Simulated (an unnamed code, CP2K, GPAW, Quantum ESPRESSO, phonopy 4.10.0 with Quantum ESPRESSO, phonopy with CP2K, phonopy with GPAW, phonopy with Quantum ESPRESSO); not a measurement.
## InAs (Fm-3m): frozen phonons in the unit cell

Aim: the zone-centre modes of InAs (Fm-3m) from the forces on displaced atoms, in more than one program.

Main program and level: Quantum ESPRESSO 7.5; DFT LDA, scalar-relativistic, plane waves, PseudoDojo norm-conserving pseudopotentials (first level).

### 1. Set-up

The structure is cubic, space group Fm-3m (No. 225). Conventional cell: a = 5.755 Å, b = 5.755 Å, c = 5.755 Å, α = 90.00°, β = 90.00°, γ = 90.00°. In has 6 As at 2.88 Å nearest. Nearest to As lie 6 In at 2.88 Å. Farther neighbours are not listed.

### 2. A first look

A cheap run with smearing and empty bands tells whether the crystal has a gap, which sets the smearing width and the k meshes later on.

This step: DFT LDA, scalar-relativistic, plane waves, PAW; PAW set soft_1 (unnamed code).

File input.yaml:

```yaml
crystal:
  lattice:
    - [-2.877304, 0.0, 2.877304]
    - [0.0, 2.877304, 2.877304]
    - [-2.877304, 2.877304, 0.0]
  atoms:
    - { symbol: In, position: [0.5, 0.5, 0.5] }
    - { symbol: As, position: [0.0, 0.0, 0.0] }
kpoints:
  mp_grid: { grid: [6, 6, 6] }
hamiltonian:
  xc: lda
  pseudopotentials: { kind: paw, paw: { folder: soft_1 }, xc_functional: pbe }
scf:
  occupations: { method: gaussian, width: 0.1 }
output:
  forces: true
  stress: true
  eigenvalues: true
```

Started as:

```
> dft run input.yaml --threads 4 --pin off --max-ram 9216MiB --backend cpu --events-out ev --progress --plain --runs-dir out
```

Numbers of over 12 decimals in the logs are rounded to 6 here.

Output:

```text
Engine: dft, aarch64-unknown-linux-gnu
Pseudopotentials: kind: paw
Pseudopotential: In, paw, valence charge 13, recommended cutoff 420 eV (normal), soft_1/In.paw
Pseudopotential: As, paw, valence charge 15, recommended cutoff 420 eV (normal), soft_1/As.paw
Functional definition: SPW92
  exchange = slater_x
  correlation = pw_c
Crystal: 2 atoms, lattice volume = 47.642 Å³
Basis set: ecut = 420 eV, 941 PW (Γ)
Bands: 18, of which v1, the nominal top of the filled ones, is band 14 counted from 1 (13 counted from 0)
Symmetry: 48 space group operations
Space group: Fm-3m (ITA 225), of the structure as read, at distance tolerance 3.6e-5 Å
k-points: 16 of 216
Non-local potential: In, projectors of the file, l = 0: 2, l = 1: 2, l = 2: 2, l = 3: 1
Non-local potential: As, projectors of the file, l = 0: 2, l = 1: 2, l = 2: 3, l = 3: 1
[...]
E_ewald      = -2791.834149
  E_core_change = 2.359764  (= ΣΔE_core)
  E_smearing   = -0.009551  (= −TS)
  E_closure    = 0.000000  (closes the sum)
  Σ components = -10230.999066   (vs F -10230.999066, Δ=0.00e0)
--- Forces (eV/Å), atoms counted from 1 ---
  atom   1  In    -0.00000000    -0.00000000     0.00000000
  atom   2  As     0.00000000     0.00000000     0.00000000
  max |Σ_I F_I| component: 4.19e-29 eV/Å
--- Stress (GPa, compression-positive) ---
       -5.113249      -0.000000       0.000000
       -0.000000      -5.113249      -0.000000
       -0.000000      -0.000000      -5.113249
  P = ⅓ Tr σ = -5.1132 GPa (-51.132 kbar)
--- Band table (eV; the first three rows and the last of 16) ---
  k-point 0: bands = [... 10 lower, -2.8549, 8.4034, 9.0841, 9.0841, 9.0841, 16.5397, 16.5397, 16.5397]
  k-point 1: bands = [... 10 lower, -2.5603, 6.1733, 9.1395, 9.1395, 10.8103, 14.8095, 14.9721, 14.9721]
  k-point 2: bands = [... 10 lower, -1.7845, 3.8571, 9.3290, 9.3290, 11.4164, 13.2281, 13.2281, 13.8236]
  k-point 15: bands = [... 10 lower, -0.3207, 4.6933, 5.0667, 6.2370, 10.0068, 14.6986, 14.8566, 17.5936]
[key lines of the parts left out:]
SCF converged after 8 iterations
Free energy (F): -10230.999066 eV
Fermi energy:    9.331082 eV
```

The job ended after 0.44 s (4 threads of Arm Neoverse V2, shared host; peak memory 0.29 GiB).

Numbers from this step:

| Quantity | Value |
| --- | --- |
| pressure | -5.113 GPa |
| volume per atom | 23.82 Å³ |
| gap on the k-mesh | 0 eV |

No gap opens on this mesh, so smearing is kept; the start stands at -5.1 GPa.

### 3. The level's own cell, Quantum ESPRESSO LDA

A level has its own equilibrium cell, which is sought here; levels that aren't relaxed below take the first one's cell. Plane waves with PseudoDojo NC potentials: the basis doesn't move with the atoms and converges with the cutoff.

This step: DFT LDA, scalar-relativistic, plane waves, PseudoDojo norm-conserving pseudopotentials (Quantum ESPRESSO 7.5).

File relax.py:

```python
import os
import numpy as np
from ase.io import read, write
from ase.calculators.espresso import Espresso, EspressoProfile
from ase.constraints import FixSymmetry
from ase.optimize import BFGS
from ase.filters import FrechetCellFilter

def calculator(label):
    return Espresso(profile=EspressoProfile(command='mpirun -n 4 pw.x -nk 4', pseudo_dir=os.path.abspath('pseudo')), directory=label,
                    pseudopotentials={'In': 'In.upf', 'As': 'As.upf'}, kpts=(12, 12, 12),
                    input_data=dict(ecutwfc=84.0, ecutrho=336.0, occupations='smearing', smearing='fd', degauss=0.00735, conv_thr=1e-10,
                                    mixing_beta=0.7, electron_maxstep=200, tprnfor=True, tstress=True))

atoms = read('POSCAR')
atoms.set_constraint(FixSymmetry(atoms, symprec=1e-3))
atoms.calc = calculator('relax')
opt = BFGS(FrechetCellFilter(atoms), trajectory='relax.traj')
if not opt.run(fmax=0.002, steps=80):
    raise RuntimeError('relaxation not converged')
print('cell', atoms.cell.cellpar().round(4), 'volume per atom', round(atoms.get_volume() / len(atoms), 4))
```

File POSCAR:

```
In As
 1.0000000000000000
    -2.8773040000000001    0.0000000000000000    2.8773040000000001
     0.0000000000000000    2.8773040000000001    2.8773040000000001
    -2.8773040000000001    2.8773040000000001    0.0000000000000000
 In  As 
   1   1
Direct
  0.5000000000000000  0.5000000000000000  0.5000000000000000
 -0.0000000000000000  0.0000000000000000 -0.0000000000000000
```

Started as:

```
> python relax.py
```

Output:

```text
[clock times left out]
Step          Energy          fmax
BFGS:    0    -4686.529505        0.753707
BFGS:    1    -4686.551632        0.617757
BFGS:    2    -4686.592098        0.088611
BFGS:    3    -4686.592860        0.008275
BFGS:    4    -4686.592864        0.000101
cell [ 3.9606  3.9606  3.9606 60.     60.     60.    ] volume per atom 21.9648
```

The steps of the relaxation:

```
step  energy less that of the first step (eV)  volume (Å³)
   1                                   0.0000        47.64
   2                                  -0.0221        46.88
   3                                  -0.0626        43.56
   4                                  -0.0634        43.96
   5                                  -0.0634        43.93
```

```
conventional cell, symmetrised  before  after  change
                         a (Å)   5.755  5.601  -2.7 %
                         b (Å)   5.755  5.601  -2.7 %
                         c (Å)   5.755  5.601  -2.7 %
              volume (Å³/atom)   23.82  21.96  -7.8 %
```

The relaxed structure:

```
CELL_PARAMETERS angstrom
-2.80054 0.00000 2.80054
0.00000 2.80054 2.80054
-2.80054 2.80054 0.00000
ATOMIC_POSITIONS crystal
In 0.50000 0.50000 0.50000
As 0.00000 0.00000 0.00000
```

Worked out from the results:

| Property | Result |
| --- | --- |
| volume per atom | 21.96 Å³ |

The cutoff is raised for this step, since the stress converges more slowly than the forces and a low one would shrink the cell.

### 4. Displaced cells, Quantum ESPRESSO LDA (own cell)

At the zone centre all cells move alike, so single atoms of the unit cell are moved, by 0.03 Å along the few directions that symmetry leaves unlike.

File forces.py:

```python
import os
import numpy as np
from ase.io import read, write
from ase.calculators.espresso import Espresso, EspressoProfile
from glob import glob

def calculator(label):
    return Espresso(profile=EspressoProfile(command='mpirun -n 4 pw.x -nk 4', pseudo_dir=os.path.abspath('pseudo')), directory=label,
                    pseudopotentials={'In': 'In.upf', 'As': 'As.upf'}, kpts=(12, 12, 12),
                    input_data=dict(ecutwfc=68.0, ecutrho=272.0, occupations='smearing', smearing='fd', degauss=0.00735, conv_thr=1e-10,
                                    mixing_beta=0.7, electron_maxstep=200, tprnfor=True, tstress=False))

forces = []
for name in sorted(glob('POSCAR-*')):
    atoms = read(name, format='vasp')
    atoms.calc = calculator(name.replace('POSCAR', 'disp'))
    forces.append(atoms.get_forces())
    print(name, 'energy', round(atoms.get_potential_energy(), 6), 'eV  largest force', round(float(abs(forces[-1]).max()), 5), 'eV/A', flush=True)
np.save('forces.npy', np.array(forces))
```

File POSCAR:

```
In As
 1.0000000000000000
    -2.8005436999999982    0.0000000000000000    2.8005436999999986
     0.0000000000000000    2.8005436999999991    2.8005436999999973
    -2.8005436999999982    2.8005437000000004    0.0000000000000000
 In  As 
   1   1
Direct
  0.5000000000000000  0.4999999999999999  0.5000000000000000
  0.0000000000000000  0.0000000000000000 -0.0000000000000000
```

File displace.py:

```python
import phonopy
from phonopy.interface.calculator import read_crystal_structure, write_supercells_with_displacements

cell, info = read_crystal_structure('POSCAR', interface_mode='vasp')
ph = phonopy.Phonopy(cell, supercell_matrix=[1, 1, 1], primitive_matrix='P')
ph.generate_displacements(distance=0.03)
write_supercells_with_displacements('vasp', ph.supercell, ph.supercells_with_displacements)
ph.save('phonopy_disp.yaml')
print(len(ph.supercells_with_displacements), 'displaced supercells of', len(ph.supercell), 'atoms')
```

Started as:

```
> python displace.py
> python forces.py
```

Output:

```text
POSCAR-001 energy -4686.384708 eV  largest force 0.05681 eV/A
POSCAR-002 energy -4686.384708 eV  largest force 0.05681 eV/A
```

The largest force component is 0.057 eV/Å.

### 5. From forces to phonons, Quantum ESPRESSO LDA (own cell)

Forces over shifts give the constants, symmetry fills in the rest, and the drift of the forces is removed so that the acoustic modes vanish at Γ.

File phonons.py:

```python
import numpy as np
import phonopy

ph = phonopy.load('phonopy_disp.yaml', produce_fc=False, is_nac=False)
f = np.load('forces.npy')
ph.forces = f - f.mean(axis=1, keepdims=True)
ph.produce_force_constants()
ph.symmetrize_force_constants()
ph.run_qpoints([[0, 0, 0]])
print('THz', np.round(ph.qpoints.frequencies[0], 3))
ph.set_irreps([0, 0, 0], degeneracy_tolerance=0.05)
ph.show_irreps()
```

Started as:

```
> python phonons.py
```

Output:

```text
THz [0.  0.  0.  3.8 3.8 3.8]

-------------------------------
  Irreducible representations
-------------------------------
q-point: [0. 0. 0.]
Point group: m-3m
Point group at q-point: m-3m

Original rotation matrices:

     1         2         3         4         5         6
 --------  --------  --------  --------  --------  --------
  1  0  0  -1  0  0   1  1  1  -1 -1 -1   0  1  0   0 -1  0
  0  1  0   0 -1  0   0  0 -1   0  0  1   1  0  0  -1  0  0
  0  0  1   0  0 -1  -1  0  0   1  0  0  -1 -1 -1   1  1  1

     7         8         9        10        11        12
 --------  --------  --------  --------  --------  --------
  0  0 -1   0  0  1   0  0  1   0  0 -1  -1  0  0   1  0  0
  1  1  1  -1 -1 -1  -1 -1 -1   1  1  1   0 -1  0   0  1  0
  0 -1  0   0  1  0   1  0  0  -1  0  0   1  1  1  -1 -1 -1

    13        14        15        16        17        18
 --------  --------  --------  --------  --------  --------
 -1 -1 -1   1  1  1   0 -1  0   0  1  0   0  0  1   0  0 -1
  0  0  1   0  0 -1  -1  0  0   1  0  0   0  1  0   0 -1  0
  0  1  0   0 -1  0   0  0 -1   0  0  1  -1 -1 -1   1  1  1

    19        20        21        22        23        24
 --------  --------  --------  --------  --------  --------
 -1  0  0   1  0  0  -1 -1 -1   1  1  1   0 -1  0   0  1  0
  0  0 -1   0  0  1   1  0  0  -1  0  0   1  1  1  -1 -1 -1
  0 -1  0   0  1  0   0  0  1   0  0 -1  -1  0  0   1  0  0

    25        26        27        28        29        30
 --------  --------  --------  --------  --------  --------
  1  0  0  -1  0  0   1  1  1  -1 -1 -1   0  1  0   0 -1  0
 -1 -1 -1   1  1  1   0 -1  0   0  1  0   0  0  1   0  0 -1
  0  1  0   0 -1  0   0  0 -1   0  0  1   1  0  0  -1  0  0

    31        32        33        34        35        36
 --------  --------  --------  --------  --------  --------
  0  0 -1   0  0  1  -1 -1 -1   1  1  1   0 -1  0   0  1  0
[...]
37        38        39        40        41        42
 --------  --------  --------  --------  --------  --------
[...]
43        44        45        46        47        48
 --------  --------  --------  --------  --------  --------
[...]
Transformation matrix:

-0.500  0.000 -0.500
 0.000  0.500  0.500
 0.500  0.500  0.000

Rotation matrices after transformation matrix:

     E         i        C4        S4       C4^2       sgh
 --------  --------  --------  --------  --------  --------
[...]
C4        S4       C4^2       sgh       C2        sgd
 --------  --------  --------  --------  --------  --------
[...]
C4^2       sgh       C2        sgd       C3        S6
 --------  --------  --------  --------  --------  --------
[...]
C2        sgd       C3        S6        C4        S4
 --------  --------  --------  --------  --------  --------
[...]
C3        S6        C2        sgd       C3        S6
 --------  --------  --------  --------  --------  --------
[...]
C4        S4        C3        S6        C4        S4
 --------  --------  --------  --------  --------  --------
[...]
0  1  0   0 -1  0   0  0  1   0  0 -1   0  0  1   0  0 -1
  1  0  0  -1  0  0   1  0  0  -1  0  0   0 -1  0   0  1  0

    C3        S6        C2        sgd       C3        S6
 --------  --------  --------  --------  --------  --------
  0 -1  0   0  1  0  -1  0  0   1  0  0   0 -1  0   0  1  0
  0  0  1   0  0 -1   0  0  1   0  0 -1   0  0 -1   0  0  1
 -1  0  0   1  0  0   0  1  0   0 -1  0   1  0  0  -1  0  0

    C2        sgd       C3        S6        C4        S4
 --------  --------  --------  --------  --------  --------
 -1  0  0   1  0  0   0  1  0   0 -1  0   1  0  0  -1  0  0
  0  0 -1   0  0  1   0  0 -1   0  0  1   0  0 -1   0  0  1
  0 -1  0   0  1  0  -1  0  0   1  0  0   0  1  0   0 -1  0

Character table:

  1 (   0.000): T1u
    ( 3,   0.0) ( 3, 180.0) ( 1,   0.0) ( 1, 180.0) ( 1, 180.0) ( 1,   0.0)
    ( 1,   0.0) ( 1, 180.0) ( 1, 180.0) ( 1,   0.0) ( 1, 180.0) ( 1,   0.0)
    ( 1, 180.0) ( 1,   0.0) ( 1, 180.0) ( 1,   0.0) ( 0,   0.0) ( 0,   0.0)
    ( 1, 180.0) ( 1,   0.0) ( 0,   0.0) ( 0,   0.0) ( 1,   0.0) ( 1, 180.0)
    ( 0,   0.0) ( 0,   0.0) ( 1, 180.0) ( 1,   0.0) ( 0,   0.0) ( 0,   0.0)
    ( 1,   0.0) ( 1, 180.0) ( 0,   0.0) ( 0,   0.0) ( 1,   0.0) ( 1, 180.0)
    ( 0,   0.0) ( 0,   0.0) ( 1, 180.0) ( 1,   0.0) ( 0,   0.0) ( 0,   0.0)
    ( 1, 180.0) ( 1,   0.0) ( 0,   0.0) ( 0,   0.0) ( 1,   0.0) ( 1, 180.0)

  4 (   3.800): T1u
    ( 3,   0.0) ( 3, 180.0) ( 1,   0.0) ( 1, 180.0) ( 1, 180.0) ( 1,   0.0)
    ( 1,   0.0) ( 1, 180.0) ( 1, 180.0) ( 1,   0.0) ( 1, 180.0) ( 1,   0.0)
    ( 1, 180.0) ( 1,   0.0) ( 1, 180.0) ( 1,   0.0) ( 0,   0.0) ( 0,   0.0)
    ( 1, 180.0) ( 1,   0.0) ( 0,   0.0) ( 0,   0.0) ( 1,   0.0) ( 1, 180.0)
    ( 0,   0.0) ( 0,   0.0) ( 1, 180.0) ( 1,   0.0) ( 0,   0.0) ( 0,   0.0)
    ( 1,   0.0) ( 1, 180.0) ( 0,   0.0) ( 0,   0.0) ( 1,   0.0) ( 1, 180.0)
    ( 0,   0.0) ( 0,   0.0) ( 1, 180.0) ( 1,   0.0) ( 0,   0.0) ( 0,   0.0)
    ( 1, 180.0) ( 1,   0.0) ( 0,   0.0) ( 0,   0.0) ( 1,   0.0) ( 1, 180.0)
```

Numbers from this step:

| Item | Value |
| --- | --- |
| highest optical zone-centre mode (no LO-TO term) | 126.7 cm⁻¹ |
| lowest optical zone-centre mode | 126.7 cm⁻¹ |

No LO-TO term; unit eigenvectors of the mass-weighted matrix. Modes at Γ, with each element's share of the kinetic energy:

```
mode  frequency (cm⁻¹)  symmetry  In %  As %
   1               0.0       T1u    61    39
   2               0.0       T1u    61    39
   3               0.0       T1u    61    39
   4             126.7       T1u    39    61
   5             126.7       T1u    39    61
   6             126.7       T1u    39    61
```

Displacements in mode 5 (126.7 cm⁻¹), the largest set to 1:
```
In1  0.00  0.00 -0.65
As2  0.00  0.00  1.00
```

The lowest optical mode at Γ lies at 127 cm⁻¹.

### 6. Forces on displaced atoms, CP2K LDA DZVP-MOLOPT-SR-GTH

Gaussian orbitals (DZVP-MOLOPT-SR-GTH) carry the states and a plane-wave grid the density; both limit the forces.

This step: DFT LDA, Gaussian and plane waves, DZVP-MOLOPT-SR-GTH basis, GTH pseudopotentials (CP2K 2026.2).

File forces.py:

```python
import os
import numpy as np
from ase.io import read, write
from ase.units import Rydberg
from ase.calculators.cp2k import CP2K
from glob import glob

INP = '''&FORCE_EVAL
 &DFT
  &XC
   &XC_FUNCTIONAL PADE
   &END
  &END
  &MGRID
   REL_CUTOFF 60
  &END
  &QS
   EPS_DEFAULT 1E-12
  &END
  &KPOINTS
   SCHEME MONKHORST-PACK 14 14 14
   GAMMA_CENTERED T
  &END
  &SCF
   EPS_SCF 2E-8
   SCF_GUESS ATOMIC
   ADDED_MOS 8
   &DIAGONALIZATION
   &END
   &MIXING
    METHOD BROYDEN_MIXING
    ALPHA 0.2
    NBUFFER 10
   &END
   &SMEAR
    METHOD FERMI_DIRAC
    ELECTRONIC_TEMPERATURE 1160
   &END
  &END
 &END
&END'''

def calculator(label):
    return CP2K(command='mpirun -n 4 cp2k.psmp -s', label=label, xc=None, basis_set='DZVP-MOLOPT-SR-GTH', basis_set_file='BASIS_MOLOPT',
                potential_file='GTH_POTENTIALS', pseudo_potential='GTH-PADE', cutoff=800 * Rydberg, max_scf=200,
                stress_tensor=False, print_level='MEDIUM', inp=INP)

forces = []
for name in sorted(glob('POSCAR-*')):
    atoms = read(name, format='vasp')
    atoms.calc = calculator(name.replace('POSCAR', 'disp'))
    forces.append(atoms.get_forces())
    print(name, 'energy', round(atoms.get_potential_energy(), 6), 'eV  largest force', round(float(abs(forces[-1]).max()), 5), 'eV/A', flush=True)
    atoms.calc.close()
np.save('forces.npy', np.array(forces))
```

POSCAR is that of step 4.

displace.py is that of step 4.

Started as:

```
> python displace.py
> python forces.py
```

Output:

```text
POSCAR-001 energy -1707.648352 eV  largest force 0.0601 eV/A
POSCAR-002 energy -1707.648352 eV  largest force 0.0601 eV/A
```

Worked out from the results:

| Item | Value |
| --- | --- |
| net force left over, by displaced cell | 0, 0 eV/Å |

The largest force component is 0.060 eV/Å.

(Continued in part 2 of 3.)

[Host names and launcher messages were left out of these logs when they were recorded.]

[Logs are printed without paths, hosts, clocks, repeated set-up lines and the standing remarks that a program may print on its own settings, such as how far it seeks lower states.]

[Hosts, paths, dates, database ids (printed as entryN), source tags and the programs' standing remarks are cut or masked in the printed files.]
